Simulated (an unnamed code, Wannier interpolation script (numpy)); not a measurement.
# GaIr: Hall response under strain, part 2 of 2

How sensitive is the Hall response of GaIr to the lattice?

unnamed code; PBE, plane waves, spinors with spin–orbit coupling; Wannier interpolation.

So far, spin Hall conductivity: step 4 (interpolation on dense meshes) 665; step 7 (sums over the zone) 324.

## (8) The state with spin–orbit coupling, the unnamed code

Level of this step: PBE plane-wave DFT on spinors with spin-orbit coupling, PAW potentials (unnamed code).

The cell is changed (volume strain +0.030, counted from the unstrained cell), and the chain is run anew.

The cell differs from the one that the last finished run ended in (a 2.891 → 3.034 Å, b 2.891 → 3.034 Å, c 3.244 → 3.034 Å).

input.yaml

```yaml
crystal:
  lattice:
    - [3.03374451, 0.0, 0.0]
    - [0.0, 3.03374451, 0.0]
    - [0.0, 0.0, 3.03374451]
  atoms:
    - { symbol: Ga, position: [0.0, 0.0, 0.0] }
    - { symbol: Ir, position: [0.5, 0.5, 0.5] }
kpoints:
  mp_grid: { grid: [7, 7, 7] }
  band_path:
    path:
      - [0.0, 0.0, 0.0]
      - [0.0, 0.5, 0.0]
      - [0.5, 0.5, 0.0]
      - [0.0, 0.0, 0.0]
      - [0.5, 0.5, 0.5]
      - [0.0, 0.5, 0.0]
    npoints: 15
scf:
  occupations: { method: fermi_dirac, width: 0.05 }
  n_extra_bands: 16
  max_iter: 120
hamiltonian:
  xc: pbe
magnetization:
  noncollinear: true
  spin_orbit: true
output:
  write_bands: true
  eigenvalues: true
checkpoint:
  write: ck
```

On the command line:

```bash
> dft run input.yaml --threads 4 --pin off --max-ram 9216MiB --backend cpu --events-out ev --progress --plain --runs-dir out
```

Numbers of over 12 decimals in the logs are rounded to 6 here.

Log:

```text
[...]
Crystal: 2 atoms, lattice volume = 27.921 Å³
Basis set: ecut = 420 eV, 515 PW (Γ)
Bands: 46, of which v1, the nominal top of the filled ones, is band 30 counted from 1 (29 counted from 0)
Symmetry: 48 space group operations + 48 with time reversal
[...]
k-points: 20 of 343
Projection manifold: j_resolved (fully-relativistic pseudo-atomic orbitals)
[...]
k-point 0: bands = [... 26 lower, 18.7400, 18.7400, 19.4835, 19.4835, 23.4022, 23.4022, 24.4920, 24.4920, ... 12 higher]
  k-point 1: bands = [... 26 lower, 18.4639, 18.4639, 19.1964, 19.1964, 22.3752, 22.3752, 24.7543, 24.7543, ... 12 higher]
  k-point 2: bands = [... 26 lower, 17.6678, 17.6678, 19.0870, 19.0870, 20.6960, 20.6960, 26.8331, 26.8331, ... 12 higher]
  k-point 19: bands = [... 26 lower, 19.6449, 19.6449, 19.7983, 19.7983, 21.5259, 21.5259, 23.7549, 23.7549, ... 12 higher]
[key lines of the parts left out:]
SCF converged after 7 iterations
Magnetization: |M| = 0.0000 μB,  M = (+0.0000, +0.0000, +0.0000) μB
Free energy (F): -15750.944562 eV
Fermi energy:    20.363478 eV
```

It took 4.2 s on 4 threads of Intel Xeon Platinum 8488C (Sapphire Rapids), shared host; peak memory 0.51 GiB; 15 s of CPU time.

This step gave:

```
Fermi energy : 20.36 eV
```

The run, held to time reversal, converged; its Fermi energy lies at 20.36 eV on this program's zero.

## (9) Overlaps and projections

The Wannier step is made anew for this run.

Trial orbitals: Ga 4s, Ga 4p, Ir 6s, Ir 6p and Ir 5d (26 spinor functions). The windows are counted from the Fermi energy of the run before: outer to 42.9 eV above it, frozen to 3.0 eV.

input.yaml, the sections that differ from step 8:

```yaml
kpoints:
  mp_grid: { grid: [7, 7, 7] }
checkpoint:
  read: ck
output:
  wannier:
    kmesh: [5, 5, 5]
    projections:
      - { species: Ga, l: s, shell: 4 }
      - { species: Ga, l: p, shell: 4 }
      - { species: Ir, l: s, shell: 6 }
      - { species: Ir, l: p, shell: 6 }
      - { species: Ir, l: d, shell: 5 }
    seedname: w
    disentanglement: { window: [7.52, 63.27], frozen_window: [7.52, 23.36] }
# crystal, scf, hamiltonian, magnetization: as in step 8
```

Log:

```text
[...]
Crystal: 2 atoms, lattice volume = 27.921 Å³
Basis set: ecut = 420 eV, 515 PW (Γ)
Bands: 46, of which v1, the nominal top of the filled ones, is band 30 counted from 1 (29 counted from 0)
Symmetry: 48 space group operations + 48 with time reversal
[...]
k-points: 20 of 343
Projection manifold: j_resolved (fully-relativistic pseudo-atomic orbitals)
[...]
k-point 0: bands = [... 26 lower, 18.7402, 18.7402, 19.4837, 19.4837, 23.4022, 23.4022, 24.4919, 24.4919, ... 12 higher]
  k-point 1: bands = [... 26 lower, 18.4640, 18.4640, 19.1966, 19.1966, 22.3752, 22.3752, 24.7543, 24.7543, ... 12 higher]
  k-point 2: bands = [... 26 lower, 17.6679, 17.6679, 19.0872, 19.0872, 20.6961, 20.6961, 26.8331, 26.8331, ... 12 higher]
  k-point 19: bands = [... 26 lower, 19.6450, 19.6450, 19.7985, 19.7985, 21.5260, 21.5260, 23.7550, 23.7550, ... 12 higher]
[key lines of the parts left out:]
SCF converged after 3 iterations
Magnetization: |M| = 0.0000 μB,  M = (+0.0000, +0.0000, +0.0000) μB
Free energy (F): -15750.944562 eV
Fermi energy:    20.363613 eV
```

Run time: 11 s. Hardware: 4 threads; peak memory 0.79 GiB; 29 s of CPU time.

The run wrote the overlaps, projections and energies for the next step.

## (10) Interpolation on dense meshes

The script again builds its own model from the overlaps and sums it.

berry.in

```
seed = w
model = projections
fermi_energy = 20.36348
temperature = 100
threads = 4
electrons = 12
meshes = 30 30 30  70 70 70  105 105 105
reduce_mesh = true
outer_window = 7.52 62.87
frozen_window = 7.52 23.36
subspace_iterations = 15
spread_steps = 150
start = atomic
broadening = 0.2
bands_file = bands.tsv
path = 0 0 0  0 0.5 0  0.5 0.5 0  0 0 0  0.5 0.5 0.5  0 0.5 0
check_window = 1.5
```

On the command line:

```bash
> python berry.py berry.in
```

Log:

```text
Wannier interpolation of Berry-phase quantities

 bands 82, functions 26, k-points 125 (5 5 5), neighbours 6
 states in the outer window: 56 to 62; frozen: 12 to 16
 subspace: Omega_I = 21.2647 A^2 after 15 iterations; least singular value of the projections 1.14e-01; spread descent 62 steps; share on the trial orbitals 0.9855
 total spread 35.0987 A^2
   n      centre (A)                     spread (A^2)
   1    0.0000    0.0000    0.0000     1.2338
   2    0.0000    0.0000    0.0000     1.2338
   3    0.0000    0.0000    0.0000     1.3450
   4    0.0000    0.0000    0.0000     1.3450
   5    0.0000    0.0000    0.0000     1.3450
   6    0.0000    0.0000    0.0000     1.3450
[...]
sums are averaged over 96 operations of the point group (48 with time reversal)
 Fermi level of the model for 12 electrons at 100 K: 20.4647 eV (+101 meV from the typed one)

 bands on the path within 1.5 eV of the Fermi level: miss against the run's own, r.m.s. 24.3 meV, largest 114 meV (400 levels)
 model ready after 17 s

 anomalous Hall conductivity at the Fermi level (S/cm)
   mesh            T = 0: yz          zx          xy    |  T: yz          zx          xy       seconds   points summed
   30   30   30          0.0         0.0         0.0  |         0.0         0.0         0.0      16.4     27000
   70   70   70          0.0         0.0         0.0  |         0.0         0.0         0.0      10.0     15000
  105  105  105          0.0         0.0         0.0  |         0.0         0.0         0.0      22.3     35750
 mesh 30 30 30: spin Hall z:xy x:yz y:zx     711.7     711.7     711.7; orbital    1230.4    1230.4    1230.4; Nernst   0.000   0.000   0.000
 mesh 70 70 70: spin Hall z:xy x:yz y:zx     650.7     650.7     650.7; orbital    1206.1    1206.1    1206.1; Nernst   0.000   0.000   0.000
 mesh 105 105 105: spin Hall z:xy x:yz y:zx     699.1     699.1     699.1; orbital    1228.6    1228.6    1228.6; Nernst   0.000   0.000   0.000
 largest part removed by the averaging on the shifted mesh 30 30 30 (noise of model and mesh): ahc 0, shc 28, ohc 83

 at the Fermi level, T = 100 K: states below 12.000, density of states 0.490 /eV a cell
[...]
plasma energies xx yy zz (eV):    4.399    4.399    4.399
[...]
spin Hall conductivity ((hbar/e) S/cm); rows current, columns field
   x         0.0        0.0        0.0
             0.0        0.0      699.1
             0.0     -699.1        0.0
   y         0.0        0.0     -699.1
             0.0        0.0        0.0
           699.1        0.0        0.0
   z         0.0      699.1        0.0
          -699.1        0.0        0.0
             0.0        0.0        0.0
 orbital (atom-centred) Hall conductivity ((hbar/e) S/cm); rows current, columns field
   x         0.0        0.0        0.0
             0.0        0.0     1228.6
             0.0    -1228.6        0.0
   y         0.0        0.0    -1228.6
             0.0        0.0        0.0
          1228.6        0.0        0.0
   z         0.0     1228.6        0.0
         -1228.6        0.0        0.0
             0.0        0.0        0.0
[...]
done after 66 s
```

Run time: 67 s. Hardware: 4 threads; peak memory 0.43 GiB.

Counting electrons on the dense mesh moves the Fermi energy by +101 meV from the typed one; the mesh and smearing of the self-consistent run and the miss of the model all enter. All sums of the script use the moved value.

The model follows the run's bands within 1.5 eV of the Fermi energy to 24 meV r.m.s. and 114 meV at worst, inside the 50 and 400 meV that were set as limits.

On the meshes from coarse to fine the spin Hall component z:xy at 100 K reads 712, 651 and 699 (hbar/e) S/cm. The last step changes it by about 7 %.

## (11) The runs together

```
                 run  spin Hall conductivity ((hbar/e) S/cm)  miss along the path near the Fermi energy, r.m.s. (eV)  core-minutes
          unstrained                                     665                                                  0.0258           6.0
 axial strain +0.080                                     324                                                 0.00771           6.2
volume strain +0.030                                     699                                                  0.0243           5.5
```

The runs together, line z:xy. Table of spin Hall conductivity, z:xy by shift of the Fermi energy, zero at the neutral filling; values in (hbar/e) S/cm:

```
shift of the Fermi energy (eV)  unstrained  axial strain +0.080  volume strain +0.030
                         -1.50         216                -52.7                   256
                         -1.40         186                 78.5                   224
                         -1.35         176                 98.7                   209
                         -1.25         164                 92.5                   190
                         -1.20         163                 77.4                   190
                         -1.10         194                 56.4                   212
                         -1.00         206                 58.3                   223
                         -0.95         214                 58.6                   232
                         -0.85         238                 59.6                   260
                         -0.75         302                 93.8                   322
                         -0.70         313                  102                   335
                         -0.60         336                  120                   358
                         -0.55         352                  100                   371
                         -0.45         393                  180                   417
                         -0.35         482                  181                   503
                         -0.30         493                  206                   518
                         -0.20         533                  277                   560
                         -0.10         609                  307                   689
                         -0.05         653                  314                   710
                          0.00         665                  324                   699
                          0.05         653                  328                   664
                          0.10         623                  327                   617
                          0.20         569                  323                   580
                          0.30         560                  317                   570
                          0.35         571                  312                   599
                          0.45         616                  303                   652
                          0.55         605                  286                   595
                          0.60         563                  256                   557
                          0.70         473                  317                   466
                          0.75         425                  334                   428
                          0.85         415                  337                   447
                          0.95         453                  371                   488
                          1.00         474                  353                   507
                          1.10         501                  399                   536
                          1.20         527                  326                   561
                          1.25         539                  300                   569
                          1.35         542                  318                   566
                          1.40         537                  337                   558
                          1.50         521                  406                   541
```

The three components z:xy, x:yz and y:zx, in (ħ/e) S/cm:

```
                 run  z:xy  x:yz  y:zx
          unstrained   665   665   665
 axial strain +0.080   324   837   843
volume strain +0.030   699   699   699
```

## (12) Summary of results

| Quantity | Value |
| --- | --- |
| spin Hall conductivity z:xy, unstrained | 665 (hbar/e) S/cm |
| spin Hall conductivity z:xy, axial strain +0.080 | 324 (hbar/e) S/cm |
| spin Hall conductivity z:xy, volume strain +0.030 | 699 (hbar/e) S/cm |

The component that moves most, z:xy, spans 324 to 699 (ħ/e) S/cm over the 3 runs whose values stand. Atoms moved with the cell and were not relaxed. The key l_leaves_out is set in some of the runs alone, so the orbital Hall values in their logs rest on different operators. Some of the Wannier steps also ran the program's own minimisation, which adds to their cost and isn't used in the sums. Axial strain changes the main axis by the stated share at fixed volume. Only the intrinsic part is computed; wherever there are carriers, scattering adds side-jump and skew parts of either sign.

[Logs and program files are shortened in this print: banners, set-up blocks, solver, clock and traceback lines can be left out without a mark of their own.]

[Logs are printed without paths, hosts, clocks, repeated set-up lines and the standing remarks that a program may print on its own settings, such as how far it seeks lower states.]

[Hosts, paths, dates, database ids (printed as entryN), source tags and the programs' standing remarks are cut or masked in the printed files.]

[Where a cell is said to come from a database of computed structures, the database is the Materials Project.]

[Lattice constants of own cells that a recipe calls measured were typed without a cited source.]
